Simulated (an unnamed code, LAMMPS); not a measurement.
**A ladder of settings on aqueous Rb+ and HSO4-, 2.2 mol of salt per kg of water at 360 K (82 atoms)**

Aim: see how far forces, energy, pressure and gap of aqueous Rb+ and HSO4-, 2.2 mol of salt per kg of water at 360 K (82 atoms) move when the settings change, and what each change costs. A setting counts as converged where the r.m.s. difference of forces stays under 1 % of the r.m.s. force.

Method: Kohn-Sham DFT, PBE+D4, PAW (set soft_2), plane waves, in the unnamed code.

Most raw output is cut from this account.

## (1) Starting point

The cell holds 82 atoms: 29 O, 1 S, 51 H and 1 Rb. Its edges and angles: a = 9.411 Å, b = 9.411 Å, c = 9.411 Å, α = 90.0°, β = 90.0°, γ = 90.0°. 25 H2O, 1 Rb+, 1 HSO4- placed at random, at 1.26 g/cm³; overlaps pushed apart, then 10 ps at 420 K with Joung-Cheatham ions (J. Phys. Chem. B 112, 9020 (2008)); MMFF94 bonds, angles, torsions, charges and radii (Halgren, J. Comput. Chem. 17, 490 (1996)) in harmonic and 12-6 forms; SPC/E water (Berendsen, Grigera and Straatsma, J. Phys. Chem. 91, 6269 (1987)). Snapshot after 20 ps at 360 K and fixed volume.

What the set-up can't give: The network of contacts between molecules at the start is that of the classical potential that made the cell, and needn't be the one that DFT or experiment would give. The concentration wasn't checked against solubility and may exceed it. The density was typed from a rule of thumb and may lie off the real one at this temperature. Only the Γ point is sampled in the main run, in a cell whose shortest periodic width is 9 Å.

## (2) How the cell was made

A classical potential supplies the starting structure, since it reaches far longer times than DFT.

This step: classical MD, Joung-Cheatham ions (J. Phys. Chem. B 112, 9020 (2008)); MMFF94 bonds, angles, torsions, charges and radii (Halgren, J. Comput. Chem. 17, 490 (1996)) in harmonic and 12-6 forms; SPC/E water (Berendsen, Grigera and Straatsma, J. Phys. Chem. 91, 6269 (1987)) (LAMMPS 22 Jul 2025 - Update 4).

Input file in.lmp:

```
# aqueous Rb+ and HSO4-, 2.2 mol of salt per kg of water
units real
atom_style full
boundary p p p
bond_style harmonic
angle_style harmonic
dihedral_style opls
improper_style harmonic
special_bonds lj 0 0 0.5 coul 0 0 0.75
read_data data.lmp
neigh_modify delay 0 every 1 check yes one 4000
comm_modify cutoff 12.0
timestep 0.5
thermo_style custom step time temp pe press density
thermo_modify norm yes
# push overlapping molecules apart
pair_style soft 2.6
pair_coeff * * 0.0
variable a equal ramp(1,60)
fix ad all adapt 1 pair soft a * * v_a
velocity all create 420 615891 mom yes dist gaussian
fix lim all nve/limit 0.03
fix lan all langevin 420 420 50 615892 zero yes
thermo 1000
run 3000 post no
unfix ad
pair_style lj/cut/coul/long 8.5
pair_modify mix arithmetic tail yes
pair_coeff 1 1 0.0763 3.0430   # O
pair_coeff 2 2 0.2681 3.4180   # S
pair_coeff 3 3 0.0763 3.0960   # O
pair_coeff 4 4 0.0100 1.2000   # H
pair_coeff 5 5 0.1553 3.1660   # O
pair_coeff 6 6 0.0000 1.0000   # H
# [... 20 lines left out ...]
compute msd all msd com yes
thermo 5000
fix md all nvt temp 360 360 100
run 20000 post no
print "== T360: mean square displacement over the hold $(c_msd[4]:%.2f) A^2"
unfix md
uncompute msd
write_dump all custom T360.dump id type xs ys zs modify sort id
```

Command:

```
> lmp -in in.lmp -log none -nocite
```

The input also reads data.lmp (atoms, bonds and types; not printed here).

## (3) Plane-wave single point

This run is the reference for what follows, at a cutoff of 420 eV.

Input file input.yaml:

```yaml
crystal:
  lattice:
    - [9.41076, 0.0, 0.0]
    - [0.0, 9.41076, 0.0]
    - [0.0, 0.0, 9.41076]
  atoms:
    - { symbol: O, position: [0.45015, 0.55545, 0.76148] }
    - { symbol: S, position: [0.37481, 0.42905, 0.6952] }
    - { symbol: O, position: [0.42969, 0.42006, 0.55535] }
    - { symbol: O, position: [0.40602, 0.30967, 0.78596] }
    - { symbol: O, position: [0.22669, 0.46744, 0.6999] }
    - { symbol: H, position: [0.37147, 0.62266, 0.78812] }
    - { symbol: O, position: [0.65051, 0.65063, 0.26211] }
    - { symbol: H, position: [0.73524, 0.59201, 0.28812] }
[... 70 atom lines left out ...]
    - { symbol: O, position: [0.95699, 0.06009, 0.75182] }
    - { symbol: H, position: [0.90458, 0.15119, 0.73615] }
    - { symbol: H, position: [0.93651, 0.99324, 0.6718] }
    - { symbol: Rb, position: [0.14949, 0.96446, 0.27278] }
kpoints:
  mp_grid: { grid: [1, 1, 1] }
hamiltonian:
  xc: pbe
  dispersion: d4
scf:
  occupations: { method: fixed }
output:
  forces: true
  stress: true
  populations: true
  dos:
    method: { smearing: { sigma: 0.15 } }
    de: 0.1
    projected: { site_lists: { H: [H], O: [O], Rb: [Rb], S: [S] } }
  eigenvalues: true
  write_density: true
  write_potential: true
  volumetric_format: npy
  elf: true
```

Command:

```
> dft run input.yaml --threads 4 --pin off --max-ram 8192MiB --backend cpu --events-out ev --progress --plain --runs-dir out
```

Wall time 23 s (4 threads of Arm Neoverse N1, shared host); peak memory 0.84 GiB.

The program notes that the exchange-correlation potential is rough where the density is thin.

Numbers from this run:

```yaml
free_energy: -21445.8053 eV
free_energy_per_atom: -261.5342 eV/atom
scf_cycles: 9
pressure: -0.9667 GPa
r_m_s_force_component: 0.6477 eV/Å
longest_force: 2.811 eV/Å
fermi_energy: -1.529 eV
spacing_of_highest_filled_and_lowest_empty_level: 4.13 eV
spilling_of_the_projection: 0.01185
```

The r.m.s. force component of 0.65 eV/Å and the pressure of -0.97 GPa set the scale for the differences below.

## (4) K-mesh 2×2×2

Large cells are often run on few k-points; this run checks whether the reference had enough.

input.yaml, the sections that differ from step 3:

```yaml
kpoints:
  mp_grid: { grid: [2, 2, 2] }
output:
  forces: true
  stress: true
  populations: true
  dos:
    method: { smearing: { sigma: 0.1 } }
    de: 0.1
    projected: { site_lists: { H: [H], O: [O], Rb: [Rb], S: [S] } }
  eigenvalues: true
# crystal, hamiltonian, scf: as in step 3
```

Run time: 1.8 min. Hardware: 4 threads; peak memory 3.5 GiB.

Forces differ from the reference by 7.0 meV/Å r.m.s., 1.1 % of their size, over a tolerance of 1 %; the energy by -1.1 meV/atom and the gap by +0.0069 eV. It took 1.8 min and 9 cycles; the reference's time can't be set against it, since the two runs asked for unlike analyses. This is the tighter run, so the reference isn't converged in this setting (nor is this run shown to be).

## (5) Charge -1 (smearing 0.025 eV, spin polarised)

One electron is added with the atoms held, which probes the frontier levels; spin is allowed. Besides, the occupations change to fermi-dirac smearing of 0.025 eV.

input.yaml, the sections that differ from step 4:

```yaml
total_charge: -1
kpoints:
  mp_grid: { grid: [1, 1, 1] }
scf:
  occupations: { method: fermi_dirac, width: 0.025 }
  lower_state_search: "off"
output:
  forces: true
  stress: true
  populations: true
  dos:
    method: { smearing: { sigma: 0.08 } }
    de: 0.1
    projected: { site_lists: { H: [H], O: [O], Rb: [Rb], S: [S] } }
  eigenvalues: true
  write_density: true
  write_potential: true
  volumetric_format: npy
magnetization:
  spin_polarized: true
# crystal, hamiltonian: as in step 4
```

Wall time 31 s (4 threads); peak memory 1.2 GiB.

The program notes that spin was on with no starting moments.

Keys that differ from the reference: magnetization.spin_polarized = true, scf.lower_state_search = "off", scf.occupations.method = "fermi_dirac", scf.occupations.width = 0.025 and total_charge = -1.

Forces differ from the reference by 71 meV/Å r.m.s., 11 % of their size. The charged cell sits on a uniform background, and 2 levels, counted over both spins, are partly filled, with a moment of 0.00 μB; smearing, self-interaction or a start without moments can each leave the charge so.

Numbers from this run:

| Quantity | Value |
| --- | --- |
| free energy | -21443.3248 eV |
| free energy per atom | -261.5040 eV/atom |
| SCF cycles | 13 |
| pressure | -0.6334 GPa |
| r.m.s. force component | 0.6116 eV/Å |
| longest force | 2.937 eV/Å |
| Fermi energy | 2.552 eV |
| levels partly filled by over 2 per cent | 2 |
| spilling of the projection | 0.01207 |

Length of the force by element and coordination:

| element | coordination | atoms | mean length of the force (eV/Å) | spread | least | most |
| --- | --- | --- | --- | --- | --- | --- |
| H | all | 51 | 0.970 | 0.258 | 0.242 | 1.50 |
| O | all | 29 | 0.909 | 0.704 | 0.172 | 2.94 |
| O | 1 | 3 | 2.39 | 0.396 | 2.01 | 2.94 |
| O | 2 | 20 | 0.741 | 0.563 | 0.172 | 2.88 |
| O | 3 | 6 | 0.729 | 0.187 | 0.480 | 1.09 |
| Rb | all | 1 | 0.218 | 0 | 0.218 | 0.218 |
| S | all | 1 | 1.51 | 0 | 1.51 | 1.51 |

Löwdin charges by element and coordination (they lack the spilled electrons, 0.035 e an atom on average):

| element | coordination | atoms | mean charge (e) | spread | least | most |
| --- | --- | --- | --- | --- | --- | --- |
| H | all | 51 | 0.377 | 0.0104 | 0.351 | 0.400 |
| O | all | 29 | -0.712 | 0.0304 | -0.792 | -0.650 |
| O | 1 | 3 | -0.769 | 0.0165 | -0.792 | -0.757 |
| O | 2 | 20 | -0.698 | 0.0208 | -0.730 | -0.650 |
| O | 3 | 6 | -0.727 | 0.0206 | -0.754 | -0.703 |
| Rb | all | 1 | 0.767 | 0 | 0.767 | 0.767 |
| S | all | 1 | 2.55 | 0 | 2.55 | 2.55 |

States in the cell by windows of 1 eV, zero at the Fermi level; the larger projections on atomic orbitals stand beside the total:

| from (eV) | to (eV) | total up | total down | O p | H s | O s |
| --- | --- | --- | --- | --- | --- | --- |
| -10 | -9 | 2.8 | 2.8 | 4.0 | 1.0 | 0.3 |
| -9 | -8 | 5.0 | 5.0 | 8.2 | 0.8 | 0.8 |
| -8 | -7 | 12.0 | 12.0 | 19.9 | 1.7 | 2.0 |
| -7 | -6 | 11.4 | 11.4 | 19.8 | 0.9 | 1.6 |
| -6 | -5 | 16.2 | 16.2 | 31.6 | 0.2 | 0.2 |
| -5 | -4 | 12.4 | 12.4 | 24.4 | 0.1 | 0.0 |
| -4 | -1 | 0.0 | 0.0 | 0.0 | 0.0 | 0.0 |
| -1 | 0 | 0.6 | 0.6 | 0.0 | 0.6 | 0.3 |
| 0 | 1 | 0.4 | 0.4 | 0.0 | 0.4 | 0.2 |
| 1 | 2 | 2.0 | 2.0 | 0.4 | 2.1 | 0.6 |
| 2 | 3 | 4.2 | 4.2 | 0.8 | 4.5 | 1.2 |
| 3 | 4 | 10.8 | 10.8 | 2.5 | 9.1 | 2.0 |
| 4 | 5 | 9.3 | 9.3 | 1.9 | 5.8 | 1.1 |

The curve was stored every 0.10 eV, coarse against its broadening of 0.08 eV, so these counts are rough.

Between -26 and -10 eV lie 116 more states.

The levels nearest the highest filled one (over half full), pooled over k-points and spins:

| level less the highest filled one (eV) | occupation |
| --- | --- |
| -0.310 | 1 |
| -0.310 | 1 |
| -0.169 | 1 |
| -0.169 | 1 |
| 0 | 1 |
| 0 | 1 |
| 4.22 | 0.5 |
| 4.22 | 0.5 |
| 6.09 | 0 |
| 6.09 | 0 |
| 6.17 | 0 |
| 6.17 | 0 |

Electrostatic potential energy in the ac plane at fractional y = 0.420, with atoms of S and O and H within 0.2 Å of it. With pseudopotentials it is smooth inside the atoms' cores, unlike the true potential.

Values in eV, 13 rows by 16 columns, each cell a mean:
```
  5   5   5   5   5   4   3 -14 -15   3   5   5   5   5   5   5
  5   5   5   5   4   3   2   1   2   3   4   4   4   4   4   5
  3   4   5   3   1  -9 -12  -2   2   3   3   3   3  -3  -7   2
  2   3   1 -24 -24 -37 -38 -20   0   3   3   3   2  -2  -5   1
  1  -5  -2 -10 -12 -30 -38 -19   1   4   4   4   5   4   2   1
-26 -32  -9   3   3  -4 -37 -37  -1   5   5   5   5   4   1  -8
-33 -15   2   4   4   4 -12 -14   3   5   5   5   5   3   1  -9
  3   4   4   3   3   4   4   3   4   4   5   6   2 -13 -20   2
  5   4   1 -14  -3   4   4   4   4   4   5   4 -27 -37  -6   4
  5   4  -2 -33 -17   4   4   4   4   4   4   5 -12 -16   3   5
  5   3 -14 -37 -21   3  -4   0   4   5   5   5   5   5   5   5
  5   2 -12  -6   2   2 -22 -22 -19   4   6   6   6   5   5   5
  5   5   4   4   4   4   1 -16 -22   3   5   5   5   5   5   5
```
Columns run along a (9.4 Å; values clipped at the 3rd and 97th percentile), rows up along c (9.4 Å). Atoms in or near the plane, at fractional coordinates: S at (0.37, 0.70), O at (0.43, 0.56), H at (0.10, 0.58), O at (0.81, 0.32), H at (0.87, 0.40), H at (0.49, 0.97), H at (0.41, 0.12).

Valence density in the ac plane at fractional y = 0.420, with atoms of S and O and H within 0.2 Å of it. It is the smooth field of the valence electrons, not physical close to the nuclei.

Ten steps, logarithmic in the rise over the least value, from '_' (0.0 e/Å³) to '@' (7.2 e/Å³), each cell a mean:
```
____________________..--++++--..____________________
____________________..::----::______________________
__________________..........__________________......
..__________......::::::....______________....::::..
..____....::--::--======::..__________....::----::..
..____::--++++++++++++++--::________..::::--====::..
____..::++##%%##**++++++==::________..::--====--::..
......--++##%%##**==++++==::..______..::::----::....
::------==++++++++**####++--..________....::....::::
++****++--::::--==**%%@@%%++::____________....::--==
%%%%##++::......--**@@@@@@++::______________..::==**
@@@@##==..______::++##%%##==::______________..::==##
####++::..______..::======::..____________..::::--++
====::..__________....::....__________..::--====----
......____....__________..__________..--++****++--..
______..::----::__________________..--**%%@@%%++::..
______::==****==::________________..--**@@@@%%++::__
____..::++##%%**--..________________::==**##**--..__
____..--**%%@@##==::..______________..::------::____
____..==**%%%%##==::::--::::::..________......______
____..==****++==::--++++++++==::..__________________
____..::----::....::++**##%%**==..__________________
________....______..--++##%%**==..__________________
____________________::==****++--..__________________
```
Columns run along a (9.4 Å), rows up along c (9.4 Å). Atoms in or near the plane, at fractional coordinates: S at (0.37, 0.70), O at (0.43, 0.56), H at (0.10, 0.58), O at (0.81, 0.32), H at (0.87, 0.40), H at (0.49, 0.97), H at (0.41, 0.12).

## (6) Functional PBE0+D4

PBE0 mixes in a quarter of exact exchange at all ranges. Besides, the parameters of the dispersion term change with the functional.

This step: Kohn-Sham DFT, PBE0+D4, PAW (set soft_2), plane waves (unnamed code).

input.yaml, the sections that differ from step 5:

```yaml
hamiltonian:
  xc: pbe0
  dispersion: d4
scf:
  occupations: { method: fixed }
output:
  forces: true
  stress: true
  populations: true
  dos:
    method: { smearing: { sigma: 0.08 } }
    de: 0.1
    projected: { site_lists: { H: [H], O: [O], Rb: [Rb], S: [S] } }
  eigenvalues: true
# crystal, kpoints: as in step 5
# total_charge: removed
# magnetization: removed
```

The job ended after 3.1 min (4 threads; peak memory 1.6 GiB; 8.1 min of CPU time).

The program notes that the exchange threshold is loose for the stress and the SCF threshold is loose for the stress.

Forces differ from the reference by 374 meV/Å r.m.s., 58 % of their size; the pressure by -2.5 GPa and the gap by +2.7 eV. It took 3.1 min and 15 cycles; the reference's time can't be set against it, since the two runs asked for unlike analyses.

## (7) Cutoff 500 eV

The basis is enlarged, to see how much basis error the reference still holds. It goes from 420 to 500 eV.

This step: Kohn-Sham DFT, PBE+D4, PAW (set soft_2), plane waves (unnamed code).

input.yaml, the sections that differ from step 6:

```yaml
hamiltonian:
  xc: pbe
  dispersion: d4
output:
  forces: true
  stress: true
  populations: true
  dos:
    method: { smearing: { sigma: 0.15 } }
    de: 0.1
    projected: { site_lists: { H: [H], O: [O], Rb: [Rb], S: [S] } }
  eigenvalues: true
basis:
  ecutwfc: "500 eV"
# crystal, kpoints, scf: as in step 6
```

Wall time 26 s (4 threads); peak memory 1 GiB; 65 s of CPU time.

Forces differ from the reference by 5.8 meV/Å r.m.s., 0.89 % of their size, within a tolerance of 1 %; the energy by -3.9 meV/atom and the pressure by -0.035 GPa.

## (8) Changed: accuracy = "medium" and basis.ecutwfc = "250 eV"

Changed here: accuracy = "medium" and basis.ecutwfc = "250 eV".

Edit input.yaml of step 7 so:

```diff
@@ -19,3 +19,3 @@
   dos:
-    method: { smearing: { sigma: 0.15 } }
+    method: { smearing: { sigma: 0.08 } }
     de: 0.1
@@ -23,3 +23,4 @@
   eigenvalues: true
+accuracy: medium
 basis:
-  ecutwfc: "500 eV"
+  ecutwfc: "250 eV"
```

The job ended after 14 s (4 threads; peak memory 0.52 GiB).

The program notes that the cutoff lies under the one recommended for these potentials.

Forces differ from the reference by 156 meV/Å r.m.s., 24 % of their size, far over a tolerance of 1 %; the energy by +713 meV/atom, the pressure by -1.1 GPa and the gap by -0.15 eV.

## (9) All settings compared

Each row is set against the plane-wave reference (Kohn-Sham DFT, PBE+D4, PAW (set soft_2), plane waves; r.m.s. force component 0.648 eV/Å). Energies are set beside the reference only for runs with its functional, potentials and electron count. The program adds a Pulay correction for the finite basis to its stress, so pressure follows the cutoff otherwise than in a code without one. Times are for 4 threads of Arm Neoverse N1, shared host. The reference's time includes ELF and grids, which some other runs skip.

| run | Δ force, r.m.s. (meV/Å) | share of r.m.s. force (%) | Δ energy (meV/atom) | Δ pressure (GPa) | Δ gap (eV) | cycles | time | host memory (GiB) |
| --- | --- | --- | --- | --- | --- | --- | --- | --- |
| reference | - | - | - | - | - | 9 | 23 s | 0.84 |
| k-mesh 2×2×2 | 7.05 | 1.09 | -1.08 | -0.0183 | 0.0069 | 9 | 1.8 min | 3.5 |
| charge -1 (smearing 0.025 eV, spin polarised) | 70.6 | 10.9 | - | - | - | 13 | 31 s | 1.2 |
| functional PBE0+D4 | 374 | 57.7 | - | -2.54 | 2.66 | 15 | 3.1 min | 1.6 |
| cutoff 500 eV | 5.76 | 0.889 | -3.89 | -0.0354 | 0.001 | 9 | 26 s | 1.0 |
| accuracy = "medium" and basis.ecutwfc = "250 eV" | 156 | 24.1 | 713 | -1.14 | -0.151 | 9 | 14 s | 0.52 |

(Continued in part 2 of 2.)

[Logs are printed without paths, hosts, clocks, repeated set-up lines and the standing remarks that a program may print on its own settings, such as how far it seeks lower states.]

[Hosts, paths, dates, database ids (printed as entryN), source tags and the programs' standing remarks are cut or masked in the printed files.]

[The MMFF94 radii named for the starting cell were scaled by 0.96; in molecules described by MMFF94, hydrogen bound to N, O or S took a small fixed 12-6 site in their place.]
